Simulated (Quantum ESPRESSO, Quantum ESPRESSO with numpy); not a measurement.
# Strain and the band edges of CaF2 (Fluorite), part 2 of 2

What does a small strain do to the gap and valleys of CaF2 (Fluorite)?

Quantum ESPRESSO 7.5; DFT LDA, scalar-relativistic, plane waves, PseudoDojo norm-conserving pseudopotentials.

So far. Step 6 (Ground state of the strained cell: uniform, -1 %): The run ends at a pressure of -4.44 GPa. Step 8 (Ground state of the strained cell: along z, +1 %): The run ends at a pressure of -7.38 GPa.

### Step 10. Ground state of the strained cell: along z, -1 %

The same strain reversed: the difference of the two runs gives the linear term.

The cell differs from the one that the last finished run ended in (a 3.882 → 3.843 Å, b 3.882 → 3.843 Å, α 60.2 → 59.8°, β 60.2 → 59.8°, γ 59.7 → 60.3°).

File scf.in:

```
 &control
    calculation='scf',
    prefix='x',
    outdir='./tmp',
    pseudo_dir='./pseudo',
    tprnfor=.true.,
    tstress=.true.,
 /
 &system
    ibrav=0,
    nat=3,
    ntyp=2,
    ecutwfc=84.0,
    occupations='fixed',
    nbnd=14,
 /
 &electrons
    conv_thr=1.0d-10,
    mixing_beta=0.7,
    electron_maxstep=100,
 /
ATOMIC_SPECIES
 Ca     40.0780  Ca.upf
 F      18.9984  F.upf
CELL_PARAMETERS angstrom
     0.000000000    2.731000000    2.703690000
     2.731000000    0.000000000    2.703690000
     2.731000000    2.731000000    0.000000000
ATOMIC_POSITIONS crystal
 Ca     0.000000000   0.000000000   0.000000000
 F      0.250000000   0.250000000   0.250000000
 F      0.750000000   0.750000000   0.750000000
K_POINTS automatic
 6 6 6 0 0 0
```

Started as:

```console
$ OMP_NUM_THREADS=1 mpirun -n 8 pw.x -nk 8 -in scf.in > scf.out
```

What it wrote:

```text
[banner, memory and clock lines left out]
Program PWSCF v.7.5

     Message from routine setup:
     using ibrav=0 with symmetry is DISCOURAGED, use correct ibrav instead

     G-vector sticks info

     bravais-lattice index     =            0
     lattice parameter (alat)  =       7.2621  a.u.
     unit-cell volume          =     272.1616 (a.u.)^3
     number of atoms/cell      =            3
     number of atomic types    =            2
     number of electrons       =        24.00
[...]
atom    3 type  2   force =    -0.00000000    0.00000000   -0.00000000

     Total force =     0.000000     Total SCF correction =     0.000000

     Computing stress (Cartesian axis) and pressure

          total   stress  (Ry/bohr**3)                   (kbar)     P=      -59.90
[...]
0.00000000  -0.00043406  -0.00000000            0.00      -63.85       -0.00
  -0.00000000  -0.00000000  -0.00035335           -0.00       -0.00      -51.98

     XML data file, charge density, pseudopotentials, collected wavefunctions
[key lines of the parts left out:]
!    total energy              =    -176.20188978 Ry
convergence has been achieved in  10 iterations
```

The job ended after 3.7 s (8 MPI ranks of Intel Xeon 6975P-C (Granite Rapids), shared host; peak memory 0.32 GiB; 28 s of CPU time).

The run ends at a pressure of -5.99 GPa.

### Step 11. Strained cell: along z, -1 %

File bands.in:

```
 &control
  verbosity = 'high'
    calculation='bands',
    prefix='x',
    outdir='./tmp',
    pseudo_dir='./pseudo',
 /
 &system
  nbnd = 18
    ibrav=0,
    nat=3,
    ntyp=2,
    ecutwfc=84.0,
    occupations='fixed',
 /
 &electrons
  diago_full_acc = .true.
  diago_thr_init = 1.0d-9
    conv_thr=1.0d-10,
    mixing_beta=0.7,
    electron_maxstep=100,
 /
ATOMIC_SPECIES
 Ca     40.0780  Ca.upf
 F      18.9984  F.upf
CELL_PARAMETERS angstrom
     0.000000000    2.731000000    2.703690000
     2.731000000    0.000000000    2.703690000
     2.731000000    2.731000000    0.000000000
ATOMIC_POSITIONS crystal
 Ca     0.000000000   0.000000000   0.000000000
 F      0.250000000   0.250000000   0.250000000
 F      0.750000000   0.750000000   0.750000000
K_POINTS crystal
 4
   0.000000000  0.000000000  0.000000000 1
   0.000000000  0.500000000  0.500000000 1
   0.500000000  0.000000000  0.500000000 1
   0.500000000  0.500000000  0.000000000 1
```

Started as:

```console
$ OMP_NUM_THREADS=1 mpirun -n 8 pw.x -nk 8 -in bands.in > bands.out
```

What it wrote:

```text
[banner, memory and clock lines left out]
Program PWSCF v.7.5

     Atomic positions and unit cell read from directory:
     ./tmp/x.save/

     Message from routine setup:
     using ibrav=0 with symmetry is DISCOURAGED, use correct ibrav instead

     Message from routine divide_et_impera:
     suboptimal parallelization: some nodes have no k-points

     G-vector sticks info

     bravais-lattice index     =            0
     lattice parameter (alat)  =       7.2621  a.u.
     unit-cell volume          =     272.1616 (a.u.)^3
     number of atoms/cell      =            3
[...]
0.8900   2.7819   2.7819   2.8530  10.0707  12.1338  12.2041  14.3374
    14.3374  14.3750

          k = 0.7036 0.0000 0.0000 (  3524 PWs)   bands (ev):

   -32.3437 -16.8367 -15.9246 -13.6953 -13.6871 -12.8131   0.2541   1.3600
[...]
13.9847  16.1461

          k = 0.0000 0.7036 0.0000 (  3524 PWs)   bands (ev):

[...]
13.9847  16.1461

          k = 0.0000 0.0000 0.7107 (  3530 PWs)   bands (ev):

   -32.3428 -16.8092 -15.9479 -13.6940 -13.6940 -12.8264   0.2434   1.3789
     1.3789   2.6741   2.6741   3.1045  10.9942  12.6260  13.1569  13.9999
    13.9999  16.1731

     XML data file, pseudopotentials, collected wavefunctions
```

Run time: 1.4 s. Hardware: 8 MPI ranks; peak memory 0.32 GiB.

From the highest filled level of the list; bands 1 to 12 are filled. Levels at the listed points:

```tsv
k1	k2	k3	band 10 (eV)	band 11 (eV)	band 12 (eV)	band 13 (eV)	band 14 (eV)	band 15 (eV)
0	0	0	-0.3226	-0.3226	-0.2515	6.966	9.029	9.1
0	0.5	0.5	-0.4487	-0.3629	-0.0575	7.883	9.45	10.05
0.5	0	0.5	-0.4487	-0.3629	-0.0575	7.883	9.45	10.05
0.5	0.5	0	-0.4304	-0.4304	0	7.89	9.521	10.05
```

### Step 12. Ground state of the strained cell: shear along [111], +1 %

A shear along [111] gives the trigonal potential and C44. The ions follow it, since the sublattices can shift against each other.

The cell differs from the one that the last finished run ended in (a 3.843 → 3.901 Å, b 3.843 → 3.901 Å, c 3.862 → 3.901 Å, α 59.8 → 58.7°, β 59.8 → 58.7°, γ 60.3 → 58.7°).

File relax.in:

```
 &control
    calculation='relax',
    prefix='x',
    outdir='./tmp',
    pseudo_dir='./pseudo',
    tprnfor=.true.,
    tstress=.true.,
    forc_conv_thr=1.5d-04,
    etot_conv_thr=1.0d-06,
    nstep=40,
 /
 &system
    ibrav=0,
    nat=3,
    ntyp=2,
    ecutwfc=84.0,
    occupations='fixed',
    nbnd=14,
 /
 &electrons
    conv_thr=1.0d-10,
    mixing_beta=0.7,
    electron_maxstep=100,
 /
 &ions
 /
ATOMIC_SPECIES
 Ca     40.0780  Ca.upf
 F      18.9984  F.upf
CELL_PARAMETERS angstrom
     0.054620000    2.758310000    2.758310000
     2.758310000    0.054620000    2.758310000
     2.758310000    2.758310000    0.054620000
ATOMIC_POSITIONS crystal
 Ca     0.000000000   0.000000000   0.000000000
 F      0.250000000   0.250000000   0.250000000
 F      0.750000000   0.750000000   0.750000000
K_POINTS automatic
 6 6 6 0 0 0
```

Started as:

```console
$ OMP_NUM_THREADS=1 mpirun -n 8 pw.x -nk 8 -in relax.in > relax.out
```

What it wrote:

```text
[banner, memory and clock lines left out]
Program PWSCF v.7.5

     Message from routine setup:
     using ibrav=0 with symmetry is DISCOURAGED, use correct ibrav instead

     G-vector sticks info

     bravais-lattice index     =            0
     lattice parameter (alat)  =       7.3722  a.u.
     unit-cell volume          =     274.8288 (a.u.)^3
     number of atoms/cell      =            3
     number of atomic types    =            2
     number of electrons       =        24.00
[...]
bfgs converged in   7 scf cycles and   6 bfgs steps
     (criteria: energy <  1.0E-06 Ry, force <  1.5E-04 Ry/Bohr)

     End of BFGS Geometry Optimization

     Final energy             =    -176.2004916966 Ry

     File ./tmp/x.bfgs deleted, as requested
Begin final coordinates

ATOMIC_POSITIONS (crystal)
[...]
F                0.2492656626        0.2492656626        0.2492656626
F                0.7507343374        0.7507343374        0.7507343374
End final coordinates

     XML data file, charge density, pseudopotentials, collected wavefunctions
[key lines of the parts left out:]
!    total energy              =    -176.20049170 Ry
convergence has been achieved in   1 iterations
```

Wall time 12 s (8 MPI ranks); peak memory 0.32 GiB.

### Step 13. Strained cell: shear along [111], +1 %

bands.in, as its differences from that of step 11:

```diff
@@ -22,3 +22,3 @@
  /
-ATOMIC_SPECIES
+ ATOMIC_SPECIES
  Ca     40.0780  Ca.upf
@@ -26,9 +26,9 @@
 CELL_PARAMETERS angstrom
-     0.000000000    2.731000000    2.703690000
-     2.731000000    0.000000000    2.703690000
-     2.731000000    2.731000000    0.000000000
+     0.054620000    2.758310000    2.758310000
+     2.758310000    0.054620000    2.758310000
+     2.758310000    2.758310000    0.054620000
 ATOMIC_POSITIONS crystal
  Ca     0.000000000   0.000000000   0.000000000
- F      0.250000000   0.250000000   0.250000000
- F      0.750000000   0.750000000   0.750000000
+ F      0.249265663   0.249265663   0.249265663
+ F      0.750734337   0.750734337   0.750734337
 K_POINTS crystal
```

Started as:

```console
$ OMP_NUM_THREADS=1 mpirun -n 8 pw.x -nk 8 -in bands.in > bands.out
```

What it wrote:

```text
[banner, memory and clock lines left out]
Program PWSCF v.7.5

     Atomic positions and unit cell read from directory:
     ./tmp/x.save/

     Message from routine setup:
     using ibrav=0 with symmetry is DISCOURAGED, use correct ibrav instead

     Message from routine divide_et_impera:
     suboptimal parallelization: some nodes have no k-points

     G-vector sticks info

     bravais-lattice index     =            0
     lattice parameter (alat)  =       7.3722  a.u.
     unit-cell volume          =     274.8288 (a.u.)^3
     number of atoms/cell      =            3
[...]
0.8325   2.6991   2.6991   2.7324   9.9185  12.0372  12.0372  14.0745
    14.2290  14.2290

          k = 0.7144-0.0071-0.0071 (  3566 PWs)   bands (ev):

   -32.4863 -16.8957 -16.0143 -13.8309 -13.8240 -12.9714   0.1886   1.2658
[...]
13.8796  15.9531

          k =-0.0071 0.7144-0.0071 (  3566 PWs)   bands (ev):

[...]
13.8796  15.9531

          k =-0.0071-0.0071 0.7144 (  3566 PWs)   bands (ev):

   -32.4863 -16.8957 -16.0143 -13.8309 -13.8240 -12.9714   0.1886   1.2658
     1.3309   2.5583   2.6358   2.9677  10.8712  12.4209  13.0137  13.7735
    13.8796  15.9531

     XML data file, pseudopotentials, collected wavefunctions
```

It took 1.4 s on 8 MPI ranks; peak memory 0.32 GiB; 9 s of CPU time.

From the highest filled level of the list; bands 1 to 12 are filled. Levels at the listed points:

```tsv
k1	k2	k3	band 10 (eV)	band 11 (eV)	band 12 (eV)	band 13 (eV)	band 14 (eV)	band 15 (eV)
0	0	0	-0.2686	-0.2686	-0.2354	6.951	9.069	9.069
0	0.5	0.5	-0.4094	-0.3319	0	7.904	9.453	10.05
0.5	0	0.5	-0.4094	-0.3319	0	7.904	9.453	10.05
0.5	0.5	0	-0.4094	-0.3319	0	7.904	9.453	10.05
```

### Step 14. Ground state of the strained cell: shear along [111], -1 %

The opposite sign, so that central differences cancel the even orders.

The cell differs from the one that the last finished run ended in (a 3.901 → 3.824 Å, b 3.901 → 3.824 Å, c 3.901 → 3.824 Å, α 58.7 → 61.3°, β 58.7 → 61.3°, γ 58.7 → 61.3°).

relax.in, as its differences from that of step 12:

```diff
@@ -30,5 +30,5 @@
 CELL_PARAMETERS angstrom
-     0.054620000    2.758310000    2.758310000
-     2.758310000    0.054620000    2.758310000
-     2.758310000    2.758310000    0.054620000
+    -0.054620000    2.703690000    2.703690000
+     2.703690000   -0.054620000    2.703690000
+     2.703690000    2.703690000   -0.054620000
 ATOMIC_POSITIONS crystal
```

Started as:

```console
$ OMP_NUM_THREADS=1 mpirun -n 8 pw.x -nk 8 -in relax.in > relax.out
```

What it wrote:

```text
[banner, memory and clock lines left out]
Program PWSCF v.7.5

     Message from routine setup:
     using ibrav=0 with symmetry is DISCOURAGED, use correct ibrav instead

     G-vector sticks info

     bravais-lattice index     =            0
     lattice parameter (alat)  =       7.2263  a.u.
     unit-cell volume          =     274.8277 (a.u.)^3
     number of atoms/cell      =            3
     number of atomic types    =            2
     number of electrons       =        24.00
[...]
bfgs converged in   7 scf cycles and   6 bfgs steps
     (criteria: energy <  1.0E-06 Ry, force <  1.5E-04 Ry/Bohr)

     End of BFGS Geometry Optimization

     Final energy             =    -176.2004649456 Ry

     File ./tmp/x.bfgs deleted, as requested
Begin final coordinates

ATOMIC_POSITIONS (crystal)
[...]
F                0.2511381132        0.2511381132        0.2511381132
F                0.7488618868        0.7488618868        0.7488618868
End final coordinates

     XML data file, charge density, pseudopotentials, collected wavefunctions
[key lines of the parts left out:]
!    total energy              =    -176.20046495 Ry
convergence has been achieved in   2 iterations
```

Elapsed: 12 s, on 8 MPI ranks; peak memory 0.32 GiB; 91 s of CPU time.

The relaxation ends 0.2 meV an atom lower, with a largest force of 6.1e-5 eV/Å.

### Step 15. Strained cell: shear along [111], -1 %

bands.in, as its differences from that of step 13:

```diff
@@ -26,9 +26,9 @@
 CELL_PARAMETERS angstrom
-     0.054620000    2.758310000    2.758310000
-     2.758310000    0.054620000    2.758310000
-     2.758310000    2.758310000    0.054620000
+    -0.054620000    2.703690000    2.703690000
+     2.703690000   -0.054620000    2.703690000
+     2.703690000    2.703690000   -0.054620000
 ATOMIC_POSITIONS crystal
  Ca     0.000000000   0.000000000   0.000000000
- F      0.249265663   0.249265663   0.249265663
- F      0.750734337   0.750734337   0.750734337
+ F      0.251138113   0.251138113   0.251138113
+ F      0.748861887   0.748861887   0.748861887
 K_POINTS crystal
```

Started as:

```console
$ OMP_NUM_THREADS=1 mpirun -n 8 pw.x -nk 8 -in bands.in > bands.out
```

What it wrote:

```text
[banner, memory and clock lines left out]
Program PWSCF v.7.5

     Atomic positions and unit cell read from directory:
     ./tmp/x.save/

     Message from routine setup:
     using ibrav=0 with symmetry is DISCOURAGED, use correct ibrav instead

     Message from routine divide_et_impera:
     suboptimal parallelization: some nodes have no k-points

     G-vector sticks info

     bravais-lattice index     =            0
     lattice parameter (alat)  =       7.2263  a.u.
     unit-cell volume          =     274.8277 (a.u.)^3
     number of atoms/cell      =            3
[...]
0.8519   2.6893   2.7214   2.7214   9.9187  12.0366  12.0366  14.1263
    14.1263  14.2770

          k = 0.7002 0.0071 0.0071 (  3556 PWs)   bands (ev):

   -32.4868 -16.8951 -16.0137 -13.8320 -13.8236 -12.9721   0.1889   1.2642
[...]
13.8774  15.9519

          k = 0.0071 0.7002 0.0071 (  3556 PWs)   bands (ev):

[...]
13.8774  15.9519

          k = 0.0071 0.0071 0.7002 (  3556 PWs)   bands (ev):

   -32.4868 -16.8951 -16.0137 -13.8320 -13.8236 -12.9721   0.1889   1.2642
     1.3330   2.5606   2.6347   2.9684  10.8713  12.4207  13.0135  13.7738
    13.8774  15.9519

     XML data file, pseudopotentials, collected wavefunctions
```

Elapsed: 1.4 s, on 8 MPI ranks; peak memory 0.32 GiB.

From the highest filled level of the list; bands 1 to 12 are filled. Levels at the listed points:

```tsv
k1	k2	k3	band 10 (eV)	band 11 (eV)	band 12 (eV)	band 13 (eV)	band 14 (eV)	band 15 (eV)
0	0	0	-0.2791	-0.247	-0.247	6.95	9.068	9.068
0	0.5	0.5	-0.4078	-0.3337	0	7.903	9.452	10.05
0.5	0	0.5	-0.4078	-0.3337	0	7.903	9.452	10.05
0.5	0.5	0	-0.4078	-0.3337	0	7.903	9.452	10.05
```

### Step 16. Deformation potentials

Levels of different cells share no zero. Differences between bands need none; single edges are taken against the potential at the nuclei and a deep semicore band.

This step: DFT LDA, scalar-relativistic, plane waves, PseudoDojo norm-conserving pseudopotentials (Quantum ESPRESSO with numpy post-processing).

Numbers from this step:

```
bulk modulus                            : 70 GPa
conduction volume potential             : -0.96 eV, from the deepest semicore band
valence volume potential                : 4.933 eV, from the deepest semicore band
C11                                     : 147.8 GPa
C12                                     : 30.7 GPa
C44                                     : 30 GPa
effective acoustic potentials           : 0.96 eV, electrons, as the scattering model takes them: the volume part, with a shear part where a uniaxial potential or b and d were obtained; below cubic symmetry the r.m.s. over the strain directions that were run, each counted once
volume deformation potential of the gap : -5.893 eV, dE_gap/dlnV
pressure coefficient of the gap         : 84.2 meV/GPa
```

Central differences at +-0.01; hydro per unit volume strain; trig: xy = yz = xz; mean over a degenerate set; potential at the nuclei: smooth potential under a Gaussian of 0.2 Å, mean over atoms; neither reference gives absolute potentials. Deformation, by row:

```tsv
strain	band	point	kx (Å⁻¹)	ky (Å⁻¹)	kz (Å⁻¹)	dE/d(strain), from the electrostatic potential at the nuclei (eV)	the same from the deepest semicore band (eV)	lowest branch less the mean (eV)	highest branch less the mean (eV)
hydro	conduction	Γ	0	0	0	-4.329	-0.96	-	-
hydro	valence	X	-1.15	0	0	1.564	4.933	-	-
zz	conduction	Γ	0	0	0	-4.329	-0.954	-	-
zz	valence	X	-1.15	0	0	3.439	6.814	-	-
zz	valence	X	0	0	-1.15	-2.192	1.183	-	-
trig	conduction	Γ	0	0	0	-0.006	-0.031	-	-
trig	valence	X	-1.15	0	0	-0.03	-0.055	-	-
```

One per cent more volume, by uniform scaling, moves the gap of 6.95 eV by -59 meV.

### Step 17. Outcome

| Item | Value |
| --- | --- |
| bulk modulus | 70 GPa |
| conduction volume potential | -0.96 eV, from the deepest semicore band |
| valence volume potential | 4.933 eV, from the deepest semicore band |
| C11 | 147.8 GPa |
| C12 | 30.7 GPa |
| C44 | 30 GPa |
| effective acoustic potentials | 0.96 eV, electrons, as the scattering model takes them: the volume part, with a shear part where a uniaxial potential or b and d were obtained; below cubic symmetry the r.m.s. over the strain directions that were run, each counted once |
| volume deformation potential of the gap | -5.893 eV, dE_gap/dlnV |
| pressure coefficient of the gap | 84.2 meV/GPa |

The gap changes by -5.89 eV per unit of uniform volume strain, and by 84 meV per GPa of hydrostatic pressure. Uniform shrinking of the cell opens the gap. Differences between bands need no reference. Shifts of a single edge depend on the reference, and neither one used here is absolute.

[Launcher and loader lines and one remark on files are left out of these logs.]

[Logs are printed without paths, hosts, clocks, repeated set-up lines and the standing remarks that a program may print on its own settings, such as how far it seeks lower states.]

[Hosts, paths, dates, database ids (printed as entryN), source tags and the programs' standing remarks are cut or masked in the printed files.]
